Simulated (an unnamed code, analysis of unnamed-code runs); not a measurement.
# Local vibrational mode of the Li vacancy with H in LiTaO3 (HSE06)

How near does this set-up come to the measured local vibrational mode? Subject: Li vacancy with H in LiTaO3. Set-up: HSE06, 80-site cell, PBE lattice, 420 eV, k: the zone centre alone, relaxed with the hybrid. The model is a cell of 80 host atoms with 1 Li taken out and 1 H put in. The frequencies come from force constants among the defect atom and its neighbours, with the masses of the isotopes named. Exact exchange opens the gap, stiffens bonds and lessens the self-interaction error, at many times the cost.

What was measured. O-H stretch, 1H: 3475 cm⁻¹, by FT-IR absorption (“Optical Properties of Mg, Fe, Co-Doped Near-Stoichiometric LiTaO3 Single Crystals”, 2012, pmc:5448910). The calculation is set beside it at the end.

Method: plane-wave PAW DFT, HSE06; relaxation of all atoms of a defect supercell, in the unnamed code.

## 1. Starting point

The cell holds 80 atoms: 15 Li, 16 Ta, 48 O and 1 H. Cell: a = 11.049 Å, b = 11.049 Å, c = 11.049 Å, α = 56.1°, β = 56.1°, γ = 56.1°. It derives from LiTaO3 (space group R3c). Nearest the centre at fractional (0.608, 0.608, 0.607): H80 at 1.08 Å, O65 at 2.07 Å, O56 at 2.08 Å, O37 at 2.08 Å, O68 at 2.28 Å, O39 at 2.28 Å, O60 at 2.29 Å, Ta3 at 3.00 Å.

The host's primitive cell comes from a first run (plane-wave PAW DFT, PBE; relaxation of the host's cell and atoms): vectors of 5.525, 5.525 and 5.525 Å. That is 10.83 Å³ an atom, 2.5 % over the diffraction cell's volume. The supercell is built on it.

## 2. Relaxation, charge 0

Every later number rests on the structure around the defect, so the atoms are relaxed at the host's lattice first.

Contents of relax/input.yaml:

```yaml
relax:
  f_tol: 0.01
  max_steps: 80
  random_displacement: { amplitude: 0.02, seed: 598 }
crystal:
  lattice:
    - [5.19154988, 2.99734268, 9.28150886]
    - [-5.19154988, 2.99734268, 9.28150886]
    - [0.0, -5.99468547, 9.28150882]
  atoms:
    - { symbol: Li, position: [0.358739673, 0.358739673, 0.358739673] }
    - { symbol: Li, position: [0.108739673, 0.108739673, 0.108739673] }
    - { symbol: Ta, position: [0.499806677, 0.499806677, 0.499806677] }
    - { symbol: Ta, position: [0.249806677, 0.249806677, 0.249806677] }
    - { symbol: O, position: [0.136613303, 0.318760619, 0.440529728] }
    - { symbol: O, position: [0.318760619, 0.440529728, 0.136613303] }
    - { symbol: O, position: [0.440529728, 0.136613303, 0.318760619] }
    - { symbol: O, position: [0.190529728, 0.068760619, 0.386613303] }
    - { symbol: O, position: [0.386613303, 0.190529728, 0.068760619] }
    - { symbol: O, position: [0.068760619, 0.386613303, 0.190529728] }
    - { symbol: Li, position: [0.358739673, 0.358739673, 0.858739673] }
    - { symbol: Li, position: [0.108739673, 0.108739673, 0.608739673] }
    - { symbol: Ta, position: [0.499806677, 0.499806677, 0.999806677] }
    - { symbol: Ta, position: [0.249806677, 0.249806677, 0.749806677] }
    - { symbol: O, position: [0.136613303, 0.318760619, 0.940529728] }
    - { symbol: O, position: [0.318760619, 0.440529728, 0.636613303] }
    - { symbol: O, position: [0.440529728, 0.136613303, 0.818760619] }
    - { symbol: O, position: [0.190529728, 0.068760619, 0.886613303] }
    - { symbol: O, position: [0.386613303, 0.190529728, 0.568760619] }
    - { symbol: O, position: [0.068760619, 0.386613303, 0.690529728] }
    - { symbol: Li, position: [0.358739673, 0.858739673, 0.358739673] }
    - { symbol: Li, position: [0.108739673, 0.608739673, 0.108739673] }
    - { symbol: Ta, position: [0.499806677, 0.999806677, 0.499806677] }
    - { symbol: Ta, position: [0.249806677, 0.749806677, 0.249806677] }
    - { symbol: O, position: [0.136613303, 0.818760619, 0.440529728] }
    - { symbol: O, position: [0.318760619, 0.940529728, 0.136613303] }
    - { symbol: O, position: [0.440529728, 0.636613303, 0.318760619] }
    - { symbol: O, position: [0.190529728, 0.568760619, 0.386613303] }
    - { symbol: O, position: [0.386613303, 0.690529728, 0.068760619] }
    - { symbol: O, position: [0.068760619, 0.886613303, 0.190529728] }
    - { symbol: Li, position: [0.358739673, 0.858739673, 0.858739673] }
    - { symbol: Li, position: [0.108739673, 0.608739673, 0.608739673] }
    - { symbol: Ta, position: [0.499806677, 0.999806677, 0.999806677] }
    - { symbol: Ta, position: [0.249806677, 0.749806677, 0.749806677] }
    - { symbol: O, position: [0.136613303, 0.818760619, 0.940529728] }
    - { symbol: O, position: [0.318760619, 0.940529728, 0.636613303] }
    - { symbol: O, position: [0.440529728, 0.636613303, 0.818760619] }
    - { symbol: O, position: [0.190529728, 0.568760619, 0.886613303] }
    - { symbol: O, position: [0.386613303, 0.690529728, 0.568760619] }
    - { symbol: O, position: [0.068760619, 0.886613303, 0.690529728] }
    - { symbol: Li, position: [0.858739673, 0.358739673, 0.358739673] }
    - { symbol: Li, position: [0.608739673, 0.108739673, 0.108739673] }
    - { symbol: Ta, position: [0.999806677, 0.499806677, 0.499806677] }
    - { symbol: Ta, position: [0.749806677, 0.249806677, 0.249806677] }
    - { symbol: O, position: [0.636613303, 0.318760619, 0.440529728] }
    - { symbol: O, position: [0.818760619, 0.440529728, 0.136613303] }
    - { symbol: O, position: [0.940529728, 0.136613303, 0.318760619] }
    - { symbol: O, position: [0.690529728, 0.068760619, 0.386613303] }
    - { symbol: O, position: [0.886613303, 0.190529728, 0.068760619] }
    - { symbol: O, position: [0.568760619, 0.386613303, 0.190529728] }
    - { symbol: Li, position: [0.858739673, 0.358739673, 0.858739673] }
    - { symbol: Li, position: [0.608739673, 0.108739673, 0.608739673] }
    - { symbol: Ta, position: [0.999806677, 0.499806677, 0.999806677] }
    - { symbol: Ta, position: [0.749806677, 0.249806677, 0.749806677] }
    - { symbol: O, position: [0.636613303, 0.318760619, 0.940529728] }
    - { symbol: O, position: [0.818760619, 0.440529728, 0.636613303] }
    - { symbol: O, position: [0.940529728, 0.136613303, 0.818760619] }
    - { symbol: O, position: [0.690529728, 0.068760619, 0.886613303] }
    - { symbol: O, position: [0.886613303, 0.190529728, 0.568760619] }
    - { symbol: O, position: [0.568760619, 0.386613303, 0.690529728] }
    - { symbol: Li, position: [0.858739673, 0.858739673, 0.358739673] }
    - { symbol: Li, position: [0.608739673, 0.608739673, 0.108739673] }
    - { symbol: Ta, position: [0.999806677, 0.999806677, 0.499806677] }
    - { symbol: Ta, position: [0.749806677, 0.749806677, 0.249806677] }
    - { symbol: O, position: [0.636613303, 0.818760619, 0.440529728] }
    - { symbol: O, position: [0.818760619, 0.940529728, 0.136613303] }
    - { symbol: O, position: [0.940529728, 0.636613303, 0.318760619] }
    - { symbol: O, position: [0.690529728, 0.568760619, 0.386613303] }
    - { symbol: O, position: [0.886613303, 0.690529728, 0.068760619] }
    - { symbol: O, position: [0.568760619, 0.886613303, 0.190529728] }
    - { symbol: Li, position: [0.858739673, 0.858739673, 0.858739673] }
    - { symbol: Ta, position: [0.999806677, 0.999806677, 0.999806677] }
    - { symbol: Ta, position: [0.749806677, 0.749806677, 0.749806677] }
    - { symbol: O, position: [0.636613303, 0.818760619, 0.940529728] }
    - { symbol: O, position: [0.818760619, 0.940529728, 0.636613303] }
    - { symbol: O, position: [0.940529728, 0.636613303, 0.818760619] }
    - { symbol: O, position: [0.690529728, 0.568760619, 0.886613303] }
    - { symbol: O, position: [0.886613303, 0.690529728, 0.568760619] }
    - { symbol: O, position: [0.568760619, 0.886613303, 0.690529728] }
    - { symbol: H, position: [0.522608728, 0.623428303, 0.717613619] }
basis:
  ecutwfc: 420
  xc_grid: 2
hamiltonian:
  xc: hse06
kpoints:
  mp_grid: { grid: [1, 1, 1] }
scf:
  occupations: { method: fermi_dirac, width: 0.01 }
  max_iter: 120
output:
  forces: true
checkpoint:
  write: "../relax.run"
  compress: false
  write_wavefunctions: true
  write_every: 100000
```

The run is started by

```console
$ dft run input.yaml --threads 4 --pin off --max-ram 7536MiB --backend cpu --events-out ev --progress --plain --runs-dir out
```

Numbers of over 12 decimals in the logs are rounded to 6 here.

Log:

```text
[... repeated set-up lines and file paths are left out, and long positions are rounded to six places ...]
exact exchange: scf.exx.singularity resolves to wigner_seitz, which cuts the screened interaction at the faces of the exchange supercell's Wigner-Seitz cell, so that each pair interacts once, at the shortest of its separations (the periodic images that this [...]
Engine: dft, aarch64-unknown-linux-gnu
Pseudopotentials: kind: paw
Pseudopotential: Li, paw, valence charge 3, recommended cutoff 420 eV (normal), Li.paw
Pseudopotential: Ta, paw, valence charge 13, recommended cutoff 420 eV (normal), Ta.paw
Pseudopotential: O, paw, valence charge 6, recommended cutoff 420 eV (normal), O.paw
Pseudopotential: H, paw, valence charge 1, recommended cutoff 420 eV (normal), H.paw
Functional definition: HSE06
  parameter a = 0.25
  parameter omega = 0.11/bohr
  exchange = pbe_x - a*pbe_x_sr(omega) + a*exact_x_sr(omega)
  correlation = pbe_c
Crystal: 80 atoms, lattice volume = 866.569 Å³
Basis set: ecut = 420 eV, 16993 PW (Γ), exchange–correlation on 150×150×150 points (8 copies of the dense FFT grid, shifted against one another)
Bands: 351, of which v1, the nominal top of the filled ones, is band 271 counted from 1 (270 counted from 0)
Symmetry: 1 space group operations
k-points: 1
Non-local potential: Li, projectors of the file, l = 0: 3, l = 1: 2, l = 2: 1
Non-local potential: Ta, projectors of the file, l = 0: 3, l = 1: 2, l = 2: 2, l = 3: 1
Non-local potential: O, projectors of the file, l = 0: 2, l = 1: 2, l = 2: 1
Non-local potential: H, projectors of the file, l = 0: 2, l = 1: 1
PAW form: soft (Blöchl's): semilocal exchange-correlation on the pseudo side does not see the compensation charge
PAW frozen core: Ta, regenerated for the run's functional, and the local potential with it (the file was generated under x = pbe(κ = 0.804, μ = 0.219515), c = pbe(β = 0.066725))
PAW frozen core: O, regenerated for the run's functional, and the local potential with it (the file was generated under x = pbe(κ = 0.804, μ = 0.219515), c = pbe(β = 0.066725))
PAW one-centre angular grid: Li, 110 points (default); XC on 96 Gauss nodes
PAW one-centre angular grid: Ta, 590 points (default); XC on 64 Gauss nodes
PAW one-centre angular grid: O, 110 points (default); XC on 96 Gauss nodes
PAW one-centre angular grid: H, 110 points (default); XC on 64 Gauss nodes
Initial density: superposition of atomic densities (neutral atoms: chi_scale 0, normalization atom), corrected by the library's trained network
Initial wavefunctions: pseudopotential atomic-orbital guess
Functional: x = pbe(κ = 0.804, μ = 0.219515), c = pbe(β = 0.066725), warm-up for x = pbe(κ = 0.804, μ = 0.219515) + 0.25 (exact − pbe) at short range (hse, ω = 0.207870 Å⁻¹), c = pbe(β = 0.066725); [...]
SCF iter   1: F=—  HF=-189333.313792 eV  |F-HF|=—  |Δ(HF+E_count)|=         —  Δρ=5.15e-3  dr2=2.91e-1  ethr=1.77e-3  ⟨swp⟩=7.0  Hψ=1519  notcnv=0
preconditioner: auto → none  [insulator: Δε(μ)=3.504 eV  Ē_g=12.445 eV  σ=0.010 eV  W_gap=1.00  n_scr=234 (ndim 8)  ℏωp=24.7 eV  f_vac=0.022  D(μ)=0.00/eV (n_scr^D=0)]
SCF iter   2: F=—  HF=-189333.301113 eV  |F-HF|=—  |Δ(HF+E_count)|=   1.27e-2  Δρ=5.00e-3  dr2=2.13e-1  ethr=5.37e-5  ⟨swp⟩=14.0  Hψ=1157  notcnv=0  defer=1
iter 3 solved again at ethr=6.89e-7 eV; its pass at ethr=3.93e-5 eV (dr2=3.74e-3 eV) is discarded
SCF iter   3: F=—  HF=-189333.254328 eV  |F-HF|=—  |Δ(HF+E_count)|=   4.68e-2  Δρ=9.31e-4  dr2=3.89e-3  ethr=6.89e-7  ⟨swp⟩=4.0  Hψ=1657  notcnv=0  defer=6
SCF iter   4: F=—  HF=-189333.257292 eV  |F-HF|=—  |Δ(HF+E_count)|=   2.96e-3  Δρ=6.20e-4  dr2=4.04e-3  ethr=6.89e-7  ⟨swp⟩=12.0  Hψ=972  notcnv=0  defer=4
SCF iter   5: F=—  HF=-189333.257053 eV  |F-HF|=—  |Δ(HF+E_count)|=   2.39e-4  Δρ=2.16e-4  dr2=1.62e-4  ethr=6.89e-7  ⟨swp⟩=7.0  Hψ=754  notcnv=0  defer=1
SCF iter   6: F=—  HF=-189333.257826 eV  |F-HF|=—  |Δ(HF+E_count)|=   7.73e-4  Δρ=9.94e-5  dr2=8.43e-5  ethr=2.98e-8  ⟨swp⟩=5.0  Hψ=797  notcnv=0  defer=1
SCF iter   7: F=—  HF=-189333.257830 eV  |F-HF|=—  |Δ(HF+E_count)|=   4.08e-6  Δρ=3.05e-5  dr2=4.42e-6  ethr=1.55e-8  ⟨swp⟩=4.0  Hψ=684  notcnv=0  defer=1
SCF iter   8: F=—  HF=-189333.257833 eV  |F-HF|=—  |Δ(HF+E_count)|=   2.81e-6  Δρ=1.51e-5  dr2=1.26e-6  ethr=8.15e-10  ⟨swp⟩=5.0  Hψ=774  notcnv=0  defer=1
SCF iter   9: F=—  HF=-189333.257834 eV  |F-HF|=—  |Δ(HF+E_count)|=   9.41e-7  Δρ=5.60e-6  dr2=3.26e-7  ethr=2.32e-10  ⟨swp⟩=4.0  Hψ=804  notcnv=0  defer=1
SCF iter  10: F=-189333.257834 eV  HF=-189333.257834 eV  |F-HF|=9.81e-9  |Δ(HF+E_count)|=   4.16e-9  Δρ=2.26e-6  dr2=3.86e-8  ethr=6.01e-11  ⟨swp⟩=4.0  Hψ=722  notcnv=0  defer=1
SCF 1 converged in 10 iterations: F = -189333.257834 eV  dr2 = 3.86e-8
  greatest PAW one-centre occupation: 1.000 electrons in one spin orbital (limit 2), on the Li atom at site 21 (counted from 0), in its partial waves of l = 0
Initial density: handed on by an earlier stage of this run
Initial wavefunctions: those handed on with the density
Functional: x = pbe(κ = 0.804, μ = 0.219515) + 0.25 (exact − pbe) at short range (hse, ω = 0.207870 Å⁻¹), c = pbe(β = 0.066725); HSE06 as pw.x's `hse` composes it (authors' and Libxc's form: `xc: wpbeh`)
[...]
relax step   2: F+E_penalty+E_count = -189335.90046468 eV  Δ(F+E_penalty+E_count) = -1.109e0 eV  max|allowed force component| = 1.615e0 eV/Å  Δτ_max = 0.1935 Å  (12 SCF iters, dr2 threshold 1.00e-4 eV, accepted)
relax step   3: F+E_penalty+E_count = -189336.07397117 eV  Δ(F+E_penalty+E_count) = -1.735e-1 eV  max|allowed force component| = 8.029e-1 eV/Å  Δτ_max = 0.0485 Å  (11 SCF iters, dr2 threshold 1.00e-4 eV, accepted)
relax step   4: F+E_penalty+E_count = -189336.18207283 eV  Δ(F+E_penalty+E_count) = -1.081e-1 eV  max|allowed force component| = 2.526e-1 eV/Å  Δτ_max = 0.2000 Å  (13 SCF iters, dr2 threshold 1.00e-4 eV, accepted)
relax step   5: F+E_penalty+E_count = -189336.20719081 eV  Δ(F+E_penalty+E_count) = -2.512e-2 eV  max|allowed force component| = 3.096e-1 eV/Å  Δτ_max = 0.1398 Å  (12 SCF iters, dr2 threshold 6.31e-6 eV, accepted)
relax step   6: F+E_penalty+E_count = -189336.21689081 eV  Δ(F+E_penalty+E_count) = -9.700e-3 eV  max|allowed force component| = 2.122e-1 eV/Å  Δτ_max = 0.0512 Å  (10 SCF iters, dr2 threshold 9.49e-6 eV, accepted)
relax step   7: F+E_penalty+E_count = -189336.22066978 eV  Δ(F+E_penalty+E_count) = -3.779e-3 eV  max|allowed force component| = 4.260e-2 eV/Å  Δτ_max = 0.0305 Å  (10 SCF iters, dr2 threshold 2.11e-5 eV, accepted)
relax step   8: F+E_penalty+E_count = -189336.22067012 eV  Δ(F+E_penalty+E_count) = -3.389e-7 eV  max|allowed force component| = 4.394e-2 eV/Å  Δτ_max = 0.0000 Å  (7 SCF iters, accepted)
relax step   9: F+E_penalty+E_count = -189336.22127417 eV  Δ(F+E_penalty+E_count) = -6.040e-4 eV  max|allowed force component| = 4.779e-2 eV/Å  Δτ_max = 0.0263 Å  (16 SCF iters, dr2 threshold 1.21e-7 eV, accepted)
relax step  10: F+E_penalty+E_count = -189336.22101153 eV  Δ(F+E_penalty+E_count) = +2.626e-4 eV  max|allowed force component| = 7.763e-2 eV/Å  Δτ_max = 0.0154 Å  (12 SCF iters, dr2 threshold 2.28e-6 eV, rejected (line search))
relax step  11: F+E_penalty+E_count = -189336.22196335 eV  Δ(F+E_penalty+E_count) = -6.892e-4 eV  max|allowed force component| = 2.458e-2 eV/Å  Δτ_max = 0.0074 Å  (13 SCF iters, accepted)
relax step  12: F+E_penalty+E_count = -189336.22210416 eV  Δ(F+E_penalty+E_count) = -1.408e-4 eV  max|allowed force component| = 1.177e-2 eV/Å  Δτ_max = 0.0069 Å  (12 SCF iters, dr2 threshold 1.60e-7 eV, accepted)
[...]
relax step  13: F+E_penalty+E_count = -189336.22213065 eV  Δ(F+E_penalty+E_count) = -2.650e-5 eV  max|allowed force component| = 5.269e-3 eV/Å  Δτ_max = 0.0029 Å  (11 SCF iters, accepted)
hybrid SCF converged: 2 outer / 11 inner (+0 warm-up), last move |dexx| = 1.20e-8 eV, tail = 3.10e-8 eV
Stability not checked: this state was not tested for a lower state beside it, because the functional holds exact exchange (a hybrid, or Hartree-Fock), whose exchange loop this test does not read (fock_operator; see scf.lower_state_search)
Free energy (F): -189336.222131 eV
Harris-Foulkes:  -189336.222131 eV  (|F-HF|=1.10e-8)
Internal energy: -189336.222131 eV  (E = F + TS)
E sigma→0 (E₀):  -189336.222131 eV
Fermi energy:    8.896869 eV
--- Per-component energies (eV) ---
  E_band       = -6005.281824
  E_kinetic    = 14595.438898
  E_local      = -32807.626155  (includes V_loc(G=0)·N_el)
  E_nonlocal   = 2011.019536
  E_hartree    = 11528.513063
  E_xc         = -5763.198002
  E_vxc        = -6357.619670  (∫ρ·V_xc dr)
  E_exx        = -1685.780129  (= α·E_x^exact, valence–valence)
  E_paw        = -142010.204196  (= ΣΔE_a)
  E_vpaw       = -3132.079517  (= ΣTr[D̂ρ^β])
  E_aug_tail   = 0.119092  (compensation charges beyond the density's cutoff)
  E_ewald      = -35149.576793
  E_core_change = -54.927446  (= ΣΔE_core)
  E_smearing   = -0.000000  (= −TS)
  E_closure    = 0.000002  (closes the sum)
  Σ components = -189336.222131   (vs F -189336.222131, Δ=0.00e0)
--- Forces (eV/Å), atoms counted from 1 ---
  atom   1  Li    -0.00083873     0.00011266    -0.00089115
  atom   2  Li    -0.00073477    -0.00023033    -0.00053003
  [... 10 atoms left out ...]
  atom  13  Ta     0.00107277    -0.00073560     0.00180972
  [... 20 atoms left out ...]
  atom  34  Ta     0.00301565     0.00307656     0.00284938
  [... 1 atom left out ...]
  atom  36  O      0.00043770     0.00148920    -0.00100638
  atom  37  O     -0.00057079    -0.00325337    -0.00003655
  [... 1 atom left out ...]
  atom  39  O     -0.00124855    -0.00315976     0.00200434
  [... 16 atoms left out ...]
  atom  56  O      0.00083879    -0.00148751    -0.00034003
  [... 3 atoms left out ...]
  atom  60  O      0.00180818    -0.00022477     0.00104068
  [... 4 atoms left out ...]
  atom  65  O     -0.00113349     0.00124320    -0.00033057
  [... 2 atoms left out ...]
  atom  68  O     -0.00065395     0.00101718     0.00053586
  [... 11 atoms left out ...]
  atom  80  H      0.00190480     0.00276835     0.00026639
  max |Σ_I F_I| component: 6.87e-4 eV/Å
--- Band table (eV) ---
  k-point 0: bands = ["-64.0023", "-63.9475", "-63.9157", "-63.8571", [... 311 left out ...] "14.2163", "14.2601", "14.2964", "14.3893"]
  guard bands above this table: 32 of the run's 351 bands. The solve was not asked for them (output.publish_guard_bands: true or output.eigenvalues: true publishes all)
--- Relaxed structure (13 steps of the walk, 12 accepted, 0 SCFs on fresh bases) ---
  F+E_penalty+E_count = -189336.22213065 eV   max|allowed force component| = 5.269e-3 eV/Å
  atoms:
    - { symbol: Li, position: [0.349645, 0.353125, 0.371335] }
    - { symbol: Li, position: [0.113195, 0.105006, 0.103022] }
    [... 10 atoms left out ...]
    - { symbol: Ta, position: [0.503505, 0.486867, 1.017955] }
    [... 20 atoms left out ...]
    - { symbol: Ta, position: [0.244542, 0.753482, 0.744146] }
    [... 1 atom left out ...]
    - { symbol: O, position: [0.321807, 0.937480, 0.634167] }
    - { symbol: O, position: [0.446508, 0.637737, 0.815242] }
    [... 1 atom left out ...]
    - { symbol: O, position: [0.379536, 0.690856, 0.570131] }
    [... 16 atoms left out ...]
    - { symbol: O, position: [0.829184, 0.427963, 0.642717] }
    [... 3 atoms left out ...]
    - { symbol: O, position: [0.568018, 0.382475, 0.690667] }
    [... 4 atoms left out ...]
    - { symbol: O, position: [0.640256, 0.831501, 0.427651] }
    [... 2 atoms left out ...]
    - { symbol: O, position: [0.689530, 0.568260, 0.381432] }
    [... 11 atoms left out ...]
    - { symbol: H, position: [0.539798, 0.628148, 0.723406] }
```

Wall time 26 min (4 threads of Arm Neoverse V1, shared host); peak memory 2.6 GiB.

(Continued in part 2 of 2.)

[Logs are printed without paths, hosts, clocks, repeated set-up lines and the standing remarks that a program may print on its own settings, such as how far it seeks lower states.]

[Hosts, paths, dates, database ids (printed as entryN), source tags and the programs' standing remarks are cut or masked in the printed files.]

[For some hosts the program warned that the k-mesh of the response run may be too coarse for force constants and the static dielectric constant; such warnings are not shown here.]
